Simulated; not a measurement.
# The vacancy V_F in BaLiF3 (Pm-3m) at charge −1, part 2 of 2

Wanted: the geometry of V_F at charge −1 in BaLiF3 (Pm-3m), and the states that it brings. We take a cell of 80 host atoms with 1 F taken out.

Plane-wave PAW DFT, PBEsol and r2SCAN; relaxation and single points of a defect supercell at fixed charge in a uniform background.

So far: The starting structure; Relaxing the atoms, PBEsol.

## 3. Single point

Level of this step: plane-wave PAW DFT, PBEsol; single point of a charged defect supercell on the structure relaxed with PBEsol.

The relaxed structure is kept and the sampling changed to a 2×2×2 shifted mesh. This run also reports how far each state near the gap is spread.

The sampling is now a 2×2×2 shifted mesh.

qm1.point/input.yaml

```yaml
crystal:
  checkpoint: "../qm1.relax.run"
  host: checkpoint
total_charge: -1
basis:
  ecutwfc: 420
  xc_grid: 2
hamiltonian:
  xc: pbesol
kpoints:
  mp_grid: { grid: [2, 2, 2], shift: [0.5, 0.5, 0.5] }
scf:
  occupations: { method: fermi_dirac, width: 0.01 }
  max_iter: 80
output:
  forces: true
  eigenvalues: true
  charged_corrections:
    epsilon: 2.69
    static_epsilon: 15.66
    defect_position: [0.5, 0.25, 0.75]
  eigenstates: { localisation: true }
  populations: true
  band_densities: [{ bands: [v1, v1] }, { bands: [c1, c1] }]
  write_density: true
  write_potential: true
  volumetric_format: npy
checkpoint:
  read: "../qm1.relax.run"
  write: "../qm1.point.run"
  compress: false
  write_wavefunctions: false
  write_every: 100000
```

Launch:

```bash
dft run input.yaml --threads 4 --pin off --max-ram 7536MiB --backend cpu --events-out ev --progress --plain --runs-dir out
```

Numbers of over 12 decimals in the logs are rounded to 6 here.

Output:

```text
[...]
crystal.checkpoint: the structure is that of <dir>, a `relax` run, at its step 6: its result, under pbesol at a charge of -1 e; 79 atoms read, 0 with a starting moment; crystal.structure_sha256 for this input is
[...]
Crystal: 79 atoms, lattice volume = 992.541 Å³
Basis set: ecut = 420 eV, 19579 PW (Γ), exchange–correlation on 150×150×150 points (8 copies of the dense FFT grid, shifted against one another)
Bands: 348, of which v1, the nominal top of the filled ones, is band 269 counted from 1 (268 counted from 0)
Symmetry: 1 space group operations
[...]
k-points: 4 of 8 (time reversal used)
[...]
Stability of the state it starts from, as read at its close in the unpolarized treatment: not read negative (Ritz values of 1 − χ₀K, real part plus size of imaginary part, from 1.1 to 1.5, by its mixing steps under no symmetry)
[...]
iter 1 solved again at ethr=7.51e-6 eV; its pass at ethr=3.10e-3 eV (dr2=4.04e-2 eV) is discarded
[...]
SCF iter   7: F=-134803.049348 eV  HF=-134803.049348 eV  |F-HF|=3.19e-8  |Δ(HF+E_count)|=   4.34e-7  Δρ=2.28e-6  dr2=8.91e-8  ethr=1.86e-11  ⟨swp⟩=12.0  Hψ=12049  notcnv=0
SCF 1 converged in 7 iterations: F = -134803.049348 eV  dr2 = 8.91e-8
[...]
SCF converged after 7 iterations
Free energy (F): -134803.049348 eV
[...]
Internal energy: -134803.049348 eV  (E = F + TS)
E sigma→0 (E₀):  -134803.049348 eV
Fermi energy:    11.588501 eV
[...]
--- Forces (eV/Å), atoms counted from 1 ---
  atom   1  Ba     0.00060706    -0.01915309     0.01889611
  atom   2  Ba    -0.00342551    -0.00376966     0.01280542
  [... 5 atoms left out ...]
  atom   8  F      0.03879229     0.00783547    -0.03723153
  [... 3 atoms left out ...]
  atom  12  Ba    -0.00776175     0.06405224     0.06217747
  [... 1 atom left out ...]
  atom  14  Li    -0.08165313     0.00092118     0.00162544
  [... 25 atoms left out ...]
  atom  40  F      0.03913721    -0.03697204     0.00742554
  atom  41  Ba    -0.00139142    -0.08874085     0.08908511
  [... 10 atoms left out ...]
  atom  52  Ba     0.01135318    -0.06295118    -0.06404329
  atom  53  Li     0.08203560    -0.00171211    -0.00068924
  [... 2 atoms left out ...]
  atom  56  F     -0.03727524     0.01461955    -0.03526360
  [... 1 atom left out ...]
  atom  58  F     -0.03814326    -0.03716972     0.01321451
  [... 11 atoms left out ...]
  atom  70  Ba    -0.00178952     0.08867844    -0.08925654
  [... 9 atoms left out ...]
  max |Σ_I F_I| component: 6.53e-6 eV/Å
--- Charged-cell corrections in eV (Makov–Payne, q = -1.000 e, ε = 2.690 of the electrons, 15.660 with the ions) ---
[...]
E_corr1          = +0.774985  (monopole, q²α_M/2εL)
  F Makov-Payne    = n/a  (the rows are of the electrons' constant alone; dft place-levels tells what screens the charge)
[...]
--- Band table (eV) ---
[...]
[... further k-points left out ...]
--- Löwdin populations: 79 sites ---
  site symbol       q [e]
     0     Ba      8.1567
     1     Ba      8.1623
  [... 5 atoms left out ...]
     7      F      7.7509
  [... 3 atoms left out ...]
    11     Ba      8.2217
  [... 1 atom left out ...]
    13     Li      2.4494
  [... 25 atoms left out ...]
    39      F      7.7509
    40     Ba      8.2196
  [... 10 atoms left out ...]
    51     Ba      8.2217
    52     Li      2.4494
  [... 2 atoms left out ...]
    55      F      7.7509
  [... 1 atom left out ...]
    57      F      7.7509
  [... 11 atoms left out ...]
    69     Ba      8.2197
  [... 9 atoms left out ...]
  spilling = 0.010757 (of n_electrons = 538.000000)
--- Band densities, each state counted as filled ---
  window                                       electrons  max residual (eV)  cut levels
  bands: [v1, v1]                               2.000000             1.4e-9           0
  bands: [c1, c1]                               2.000000             7.0e-5           0
```

Run time: 82 s. Hardware: 4 threads of Intel Xeon Platinum 8124M at 3.00GHz (Skylake/Cascade Lake), shared host; peak memory 5.6 GiB.

In the SCF lines HF is the Harris–Foulkes energy and dr2 the Hartree energy of the density residual, in eV; the loop may stop once dr2 is under the threshold and the program's other checks hold. Hψ counts applications of the Hamiltonian.

Under PBEsol at a 2×2×2 shifted mesh the largest force component on this structure is 0.09 eV/Å.

States next to the filling edge at the first k-point, on the run's own zero (eigenstates.tsv). The participation number counts the atoms that a state is spread over, of 79; bands count from 0.

| spin | band | energy (eV) | occupation | participation | largest share on | share |
| --- | --- | --- | --- | --- | --- | --- |
| both | 263 | 4.801 | 2.00 | 39.0 | F5 | 0.04 |
| both | 264 | 4.819 | 2.00 | 41.9 | F64 | 0.05 |
| both | 265 | 4.830 | 2.00 | 31.8 | F15 | 0.08 |
| both | 266 | 4.901 | 2.00 | 47.4 | F15 | 0.04 |
| both | 267 | 4.903 | 2.00 | 46.0 | F15 | 0.04 |
| both | 268 | 11.227 | 2.00 | 12.6 | Li14 | 0.15 |
| both | 269 | 11.782 | 0.00 | 43.7 | Ba22 | 0.04 |
| both | 270 | 11.910 | 0.00 | 44.9 | Li14 | 0.04 |
| both | 271 | 12.923 | 0.00 | 28.4 | Ba12 | 0.10 |
| both | 272 | 12.937 | 0.00 | 31.8 | Ba12 | 0.07 |
| both | 273 | 12.990 | 0.00 | 35.0 | Ba61 | 0.08 |

Under PBEsol at the first k-point of a 2×2×2 shifted mesh, the highest filled state is spread over 13 of 79 atoms, and the lowest empty one, 0.56 eV above it, is spread over 44 of 79 atoms.

Löwdin populations of the atoms near the centre, and their excess over far atoms of the same element, which can also hold differences between inequivalent host sites (the log counts sites from 0):

| atom | distance from the centre (Å) | electrons | excess |
| --- | --- | --- | --- |
| Li53 | 1.94 | 2.449 | 0.143 |
| Li14 | 1.95 | 2.449 | 0.143 |
| Ba12 | 2.74 | 8.222 | 0.065 |
| Ba41 | 2.75 | 8.220 | 0.063 |
| Ba70 | 2.75 | 8.220 | 0.063 |
| Ba52 | 2.75 | 8.222 | 0.065 |
| F56 | 2.84 | 7.751 | 0.003 |
| F58 | 2.84 | 7.751 | 0.003 |

Smooth density of the highest filled band in the ac plane at fractional y = 0.250, through the centre, with atoms of Ba and F within 0.45 Å of it.

Values in Å⁻³, 13 rows by 16 columns, each cell a mean:
```
0.00 0.00 0.00 0.00 0.01 0.00 0.01 0.01 0.01 0.00 0.00 0.00 0.00 0.00 0.00 0.00
0.00 0.00 0.00 0.01 0.00 0.02 0.04 0.05 0.03 0.01 0.00 0.00 0.00 0.00 0.00 0.00
0.01 0.01 0.02 0.01 0.01 0.03 0.08 0.10 0.09 0.06 0.01 0.01 0.01 0.02 0.00 0.01
0.02 0.00 0.02 0.02 0.01 0.01 0.06 0.09 0.10 0.09 0.04 0.01 0.01 0.02 0.01 0.01
0.00 0.00 0.00 0.00 0.00 0.01 0.01 0.04 0.06 0.06 0.03 0.01 0.01 0.00 0.00 0.00
0.00 0.00 0.00 0.00 0.00 0.00 0.00 0.00 0.01 0.01 0.01 0.00 0.00 0.00 0.00 0.00
0.00 0.00 0.00 0.00 0.00 0.00 0.00 0.01 0.02 0.00 0.00 0.01 0.01 0.00 0.00 0.00
0.00 0.00 0.00 0.00 0.00 0.00 0.00 0.00 0.00 0.00 0.00 0.00 0.00 0.00 0.00 0.00
0.00 0.00 0.00 0.00 0.00 0.00 0.00 0.00 0.00 0.00 0.00 0.00 0.00 0.00 0.00 0.00
0.00 0.00 0.00 0.00 0.00 0.00 0.00 0.00 0.00 0.00 0.00 0.00 0.00 0.00 0.00 0.00
0.00 0.00 0.00 0.00 0.00 0.00 0.00 0.00 0.00 0.00 0.00 0.00 0.00 0.00 0.00 0.00
0.00 0.00 0.00 0.00 0.00 0.00 0.00 0.00 0.00 0.00 0.00 0.00 0.00 0.00 0.00 0.00
0.00 0.00 0.00 0.01 0.01 0.00 0.00 0.01 0.01 0.00 0.00 0.00 0.00 0.00 0.00 0.00
```
Columns run along a (11.2 Å), rows up along c (11.2 Å). Atoms in or near the plane, at fractional coordinates: Ba at (0.25, 0.25), F at (0.00, 0.25), F at (0.25, 0.00), F at (0.00, 0.00), Ba at (0.26, 0.75), F at (0.00, 0.75), F at (0.25, 0.50), F at (0.00, 0.50), Ba at (0.75, 0.25), F at (0.50, 0.25), F at (0.75, 0.00), F at (0.50, 0.00), Ba at (0.75, 0.75), F at (0.75, 0.50) and more.

Smooth density of the lowest empty band in the ac plane at fractional y = 0.250, through the centre, with atoms of Ba and F within 0.45 Å of it.

Ten steps, logarithmic in the rise over the least value, from '0' (0.03 × 1e-3 Å⁻³) to '9' (9.04 × 1e-3 Å⁻³), each cell a mean:
```
8732323786123238962232587301115
3433433343344443442334433210001
3455554566566665555544665542002
3467775677777777667775677654201
3346786677777777776777678764323
6313566666456777776546666653125
5422467666666777777666666775423
2223567876777777777777775787653
3102456775566666676667775567654
2100234455444444555554554444443
4100014643332366333323653333246
8512215885222379832223897322258
8733333686111137962332687411115
3433454443100013542444444311001
3455666655431002345566665542102
3566777777653102456776777764201
5456776677754344346777677765324
8535676666764368744677666775347
7534677666776436653567766776536
3224577776777542223467777777653
3003456776666543101356677776654
2101234455554333100123455655433
4101125653443377311002553444246
8522225895232379742213786233248
```
Columns run along a (11.2 Å), rows up along c (11.2 Å). Atoms in or near the plane, at fractional coordinates: Ba at (0.25, 0.25), F at (0.00, 0.25), F at (0.25, 0.00), F at (0.00, 0.00), Ba at (0.26, 0.75), F at (0.00, 0.75), F at (0.25, 0.50), F at (0.00, 0.50), Ba at (0.75, 0.25), F at (0.50, 0.25), F at (0.75, 0.00), F at (0.50, 0.00), Ba at (0.75, 0.75), F at (0.75, 0.50) and more.

Valence density in the ac plane at fractional y = 0.250, through the centre, with atoms of Ba and F within 0.45 Å of it. It is the smooth field of the valence electrons, not physical close to the nuclei.

Values in units of 1e0 e/Å³, 13 rows by 16 columns, each cell a mean:
```
4.2 0.7 0.1 1.1 3.7 0.6 0.1 1.0 3.7 0.7 0.1 1.2 4.2 0.8 0.1 1.2
0.2 0.2 0.3 0.4 0.3 0.1 0.1 0.1 0.1 0.2 0.3 0.4 0.2 0.1 0.1 0.2
2.5 0.2 0.7 1.2 1.0 0.4 0.1 0.1 0.1 0.1 0.8 1.1 1.0 0.3 0.3 3.4
6.5 0.8 0.3 1.0 0.9 1.1 0.2 0.1 0.1 0.1 0.4 1.0 0.9 1.0 0.2 2.6
0.3 0.2 0.1 0.2 0.6 0.6 0.2 0.1 0.1 0.1 0.1 0.3 0.7 0.6 0.2 0.1
1.0 0.1 0.3 1.8 1.0 0.1 0.3 1.5 0.8 0.1 0.2 1.5 0.8 0.1 0.3 1.8
7.5 0.7 0.2 4.0 7.5 0.7 0.2 4.0 7.6 0.7 0.2 3.8 7.7 0.8 0.2 4.0
0.9 0.4 0.1 0.3 0.9 0.4 0.1 0.2 1.1 0.5 0.1 0.3 1.1 0.5 0.1 0.2
0.4 0.1 0.6 1.0 0.6 0.1 0.2 0.9 0.4 0.1 0.6 1.0 0.6 0.1 0.2 0.9
6.7 0.5 0.6 1.0 0.8 0.8 0.3 4.8 6.7 0.5 0.6 1.0 0.8 0.8 0.3 4.8
2.2 0.6 0.1 0.7 1.1 1.0 0.2 0.5 2.2 0.6 0.1 0.7 1.1 1.0 0.2 0.5
0.2 0.1 0.2 0.5 0.3 0.2 0.2 0.4 0.2 0.1 0.2 0.4 0.3 0.2 0.2 0.4
4.7 0.3 0.4 5.1 4.9 0.3 0.3 4.9 5.1 0.3 0.3 4.6 4.8 0.3 0.3 4.7
```
Columns run along a (11.2 Å), rows up along c (11.2 Å). Atoms in or near the plane, at fractional coordinates: Ba at (0.25, 0.25), F at (0.00, 0.25), F at (0.25, 0.00), F at (0.00, 0.00), Ba at (0.26, 0.75), F at (0.00, 0.75), F at (0.25, 0.50), F at (0.00, 0.50), Ba at (0.75, 0.25), F at (0.50, 0.25), F at (0.75, 0.00), F at (0.50, 0.00), Ba at (0.75, 0.75), F at (0.75, 0.50) and more.

## 4. Single point, r2SCAN

r2SCAN on the same structure is run to see how far the result rests on the functional, though not on the errors that semilocal functionals share; the sampling changes too, to one point at (¼, ¼, ¼), so differences hold both changes. This run also reports how far each state near the gap is spread.

The sampling is now one point at (¼, ¼, ¼).

qm1.r2scan/input.yaml, as its differences from qm1.point/input.yaml of step 3:

```diff
@@ -5,8 +5,8 @@
 basis:
-  ecutwfc: 420
+  ecutwfc: 500
   xc_grid: 2
 hamiltonian:
-  xc: pbesol
+  xc: r2scan
 kpoints:
-  mp_grid: { grid: [2, 2, 2], shift: [0.5, 0.5, 0.5] }
+  mp_grid: { grid: [1, 1, 1], shift: [0.25, 0.25, 0.25] }
 scf:
@@ -28,4 +28,3 @@
 checkpoint:
-  read: "../qm1.relax.run"
-  write: "../qm1.point.run"
+  write: "../qm1.r2scan.run"
   compress: false
```

Output:

```text
[...]
Crystal: 79 atoms, lattice volume = 992.541 Å³
Basis set: ecut = 500 eV, 25125 PW (Γ), exchange–correlation on 180×180×180 points (8 copies of the dense FFT grid, shifted against one another)
Bands: 348, of which v1, the nominal top of the filled ones, is band 269 counted from 1 (268 counted from 0)
Symmetry: 1 space group operations
[...]
k-points: 1
[...]
SCF iter   1: F=—  HF=-136919.446828 eV  |F-HF|=—  |Δ(HF+E_count)|=         —  Δρ=9.27e-3  dr2=3.67e0  dr2_τ=1.38e0  ethr=1.77e-3  ⟨swp⟩=6.0  Hψ=1609  notcnv=0  defer=63
[...]
SCF iter   9: F=-136920.419961 eV  HF=-136920.419961 eV  |F-HF|=2.07e-8  |Δ(HF+E_count)|=   7.51e-7  Δρ=2.35e-6  dr2=7.49e-8  dr2_τ=3.65e-9  ethr=1.86e-11  ⟨swp⟩=23.0  Hψ=3626  notcnv=0
SCF 1 converged in 9 iterations: F = -136920.419961 eV  dr2 = 7.49e-8
[...]
SCF converged after 9 iterations
Free energy (F): -136920.419961 eV
[...]
max |Σ_I F_I| component: 2.51e-2 eV/Å
[...]
E_corr1          = +0.774985  (monopole, q²α_M/2εL)
[...]
--- Band table (eV) ---
[...]
--- Löwdin populations: 79 sites ---
  site symbol       q [e]
     0     Ba      8.1357
     1     Ba      8.1402
  [... 5 atoms left out ...]
     7      F      7.7782
  [... 3 atoms left out ...]
    11     Ba      8.1894
  [... 1 atom left out ...]
    13     Li      2.4340
  [... 25 atoms left out ...]
    39      F      7.7782
    40     Ba      8.1950
  [... 10 atoms left out ...]
    51     Ba      8.1894
    52     Li      2.4339
  [... 2 atoms left out ...]
    55      F      7.7777
  [... 1 atom left out ...]
    57      F      7.7777
  [... 11 atoms left out ...]
    69     Ba      8.1951
  [... 9 atoms left out ...]
  spilling = 0.009584 (of n_electrons = 538.000000)
--- Band densities, each state counted as filled ---
  window                                       electrons  max residual (eV)  cut levels
  bands: [v1, v1]                               2.000000             1.4e-9           0
  bands: [c1, c1]                               2.000000             9.1e-5           0
[key lines of the parts left out:]
Fermi energy:    11.770200 eV
```

The job ended after 42 s (4 threads; peak memory 2.9 GiB).

Under r2SCAN at one point at (¼, ¼, ¼) the largest force component on this structure is 0.08 eV/Å.

Under r2SCAN at one point at (¼, ¼, ¼), the highest filled state is spread over 10 of 79 atoms, and the lowest empty one, 0.83 eV above it, is spread over 43 of 79 atoms.

Smooth density of the highest filled band in the ac plane at fractional y = 0.250, through the centre, with atoms of Ba and F within 0.45 Å of it.

Ten steps, logarithmic in the rise over the least value, from '_' (0.00 Å⁻³) to '@' (0.12 Å⁻³), each cell a mean:
```
______________--**==__..::..::**++::____________..____________
________............::==++++==--::..__......__________________
__....____::--::__--++**########++==....----..__....__________
__..------::++++----**##%%@@@@%%%%##++--==++==..----::..______
--..--++**++--++++--**%%@@@@@@@@@@@@%%**--++++--++**++--..::::
##++::==**##**--==--**%%@@@@@@@@@@@@@@%%**--==--++####++::==##
++++::--++****==--++--**%%@@@@@@@@@@@@%%##======--**##**==::++
....__..--==++----++++--**##%%@@@@@@@@%%##++::++++--==++==::..
________..::::....==++::::++**##%%%%%%####++::--++==....::::..
__________________..::::....--==********++--..__::::::________
____________________........::==::--==--::..----......________
______________..____________::****::______::****..____________
..__________________________::**==..________..--**--..________
____________________________..----..____________----::..______
______________________________......______________......______
__________________________________..________________....______
______________________________..______..__________....________
::______..__________..______..--::____....__________..______::
....____....__________..______::::____________________________
________....__________________________________________________
________....______________....________________________________
________..::::..____________::::..____________________________
________..::====____________::++--..__________________________
____________--++++--______..--**==..__________________________
```
Columns run along a (11.2 Å), rows up along c (11.2 Å). Atoms in or near the plane, at fractional coordinates: Ba at (0.25, 0.25), F at (0.00, 0.25), F at (0.25, 0.00), F at (0.00, 0.00), Ba at (0.26, 0.75), F at (0.00, 0.75), F at (0.25, 0.50), F at (0.00, 0.50), Ba at (0.75, 0.25), F at (0.50, 0.25), F at (0.75, 0.00), F at (0.50, 0.00), Ba at (0.75, 0.75), F at (0.75, 0.50) and more.

## 5. What came out

| Property | Result |
| --- | --- |
| charge | −1 |
| total moment | none, the run has no spin polarisation |
| energy gained in the first finished relaxation of this state as set up | 0.59 eV, from the randomly displaced start |
| largest displacement from the ideal sites (PBEsol) | 0.06 Å |
| atoms nearest to the centre (PBEsol) | Li 1.94, Li 1.95, Ba 2.74, Ba 2.75, Ba 2.75, Ba 2.75 Å |
| highest filled state at the first k-point (PBEsol, 2×2×2 shifted mesh) | spread over 13 of 79 atoms |
| lowest empty state at the first k-point (PBEsol, 2×2×2 shifted mesh) | 0.56 eV above it, spread over 44 of 79 atoms |
| highest filled state at the first k-point (r2SCAN, one point at (¼, ¼, ¼)) | spread over 10 of 79 atoms |
| lowest empty state at the first k-point (r2SCAN, one point at (¼, ¼, ¼)) | 0.83 eV above it, spread over 43 of 79 atoms |

What this shows: At charge −1 the cell relaxes by 0.59 eV from its start (a figure that depends in part on that start) in its first finished relaxation; after the last one (PBEsol) atoms stand up to 0.06 Å from the ideal sites; at the first k-point (PBEsol, 2×2×2 shifted mesh) the highest filled state is spread over 13 of 79 atoms and the lowest empty one lies 0.56 eV above it. place-levels (PBEsol) holds charge −1 at 0 μB (lowest) and 2 μB (0.45 eV over the lowest), and puts (0/−1) at 6.64 eV above the valence top, with a gap of 6.62 eV. The energy fell by 0.593 eV from the randomly displaced start; against the sites as typed, F57 ends farthest off, by 0.06 Å, once the mean shift is taken out. Against a neutral run at the same places, place-levels reads the difference in charge as narrow (1.33 Å where it is widest against the cell, wide from 1.58 Å); the carrier so read can be that of either run. Keep in mind (PBEsol results): PBEsol makes the gap too small and tends to spread out bound carriers; spin–orbit coupling, which can matter with heavy atoms, is left out.

[Logs are printed without paths, hosts, clocks, repeated set-up lines and the standing remarks that a program may print on its own settings, such as how far it seeks lower states.]

[Hosts, paths, dates, database ids (printed as entryN), source tags and the programs' standing remarks are cut or masked in the printed files.]

[A defect's name tells the site on which it was built; relaxed atoms can leave that site.]

[For some hosts the program warned that the k-mesh of the response run may be too coarse for force constants and the static dielectric constant; such warnings are not shown here.]
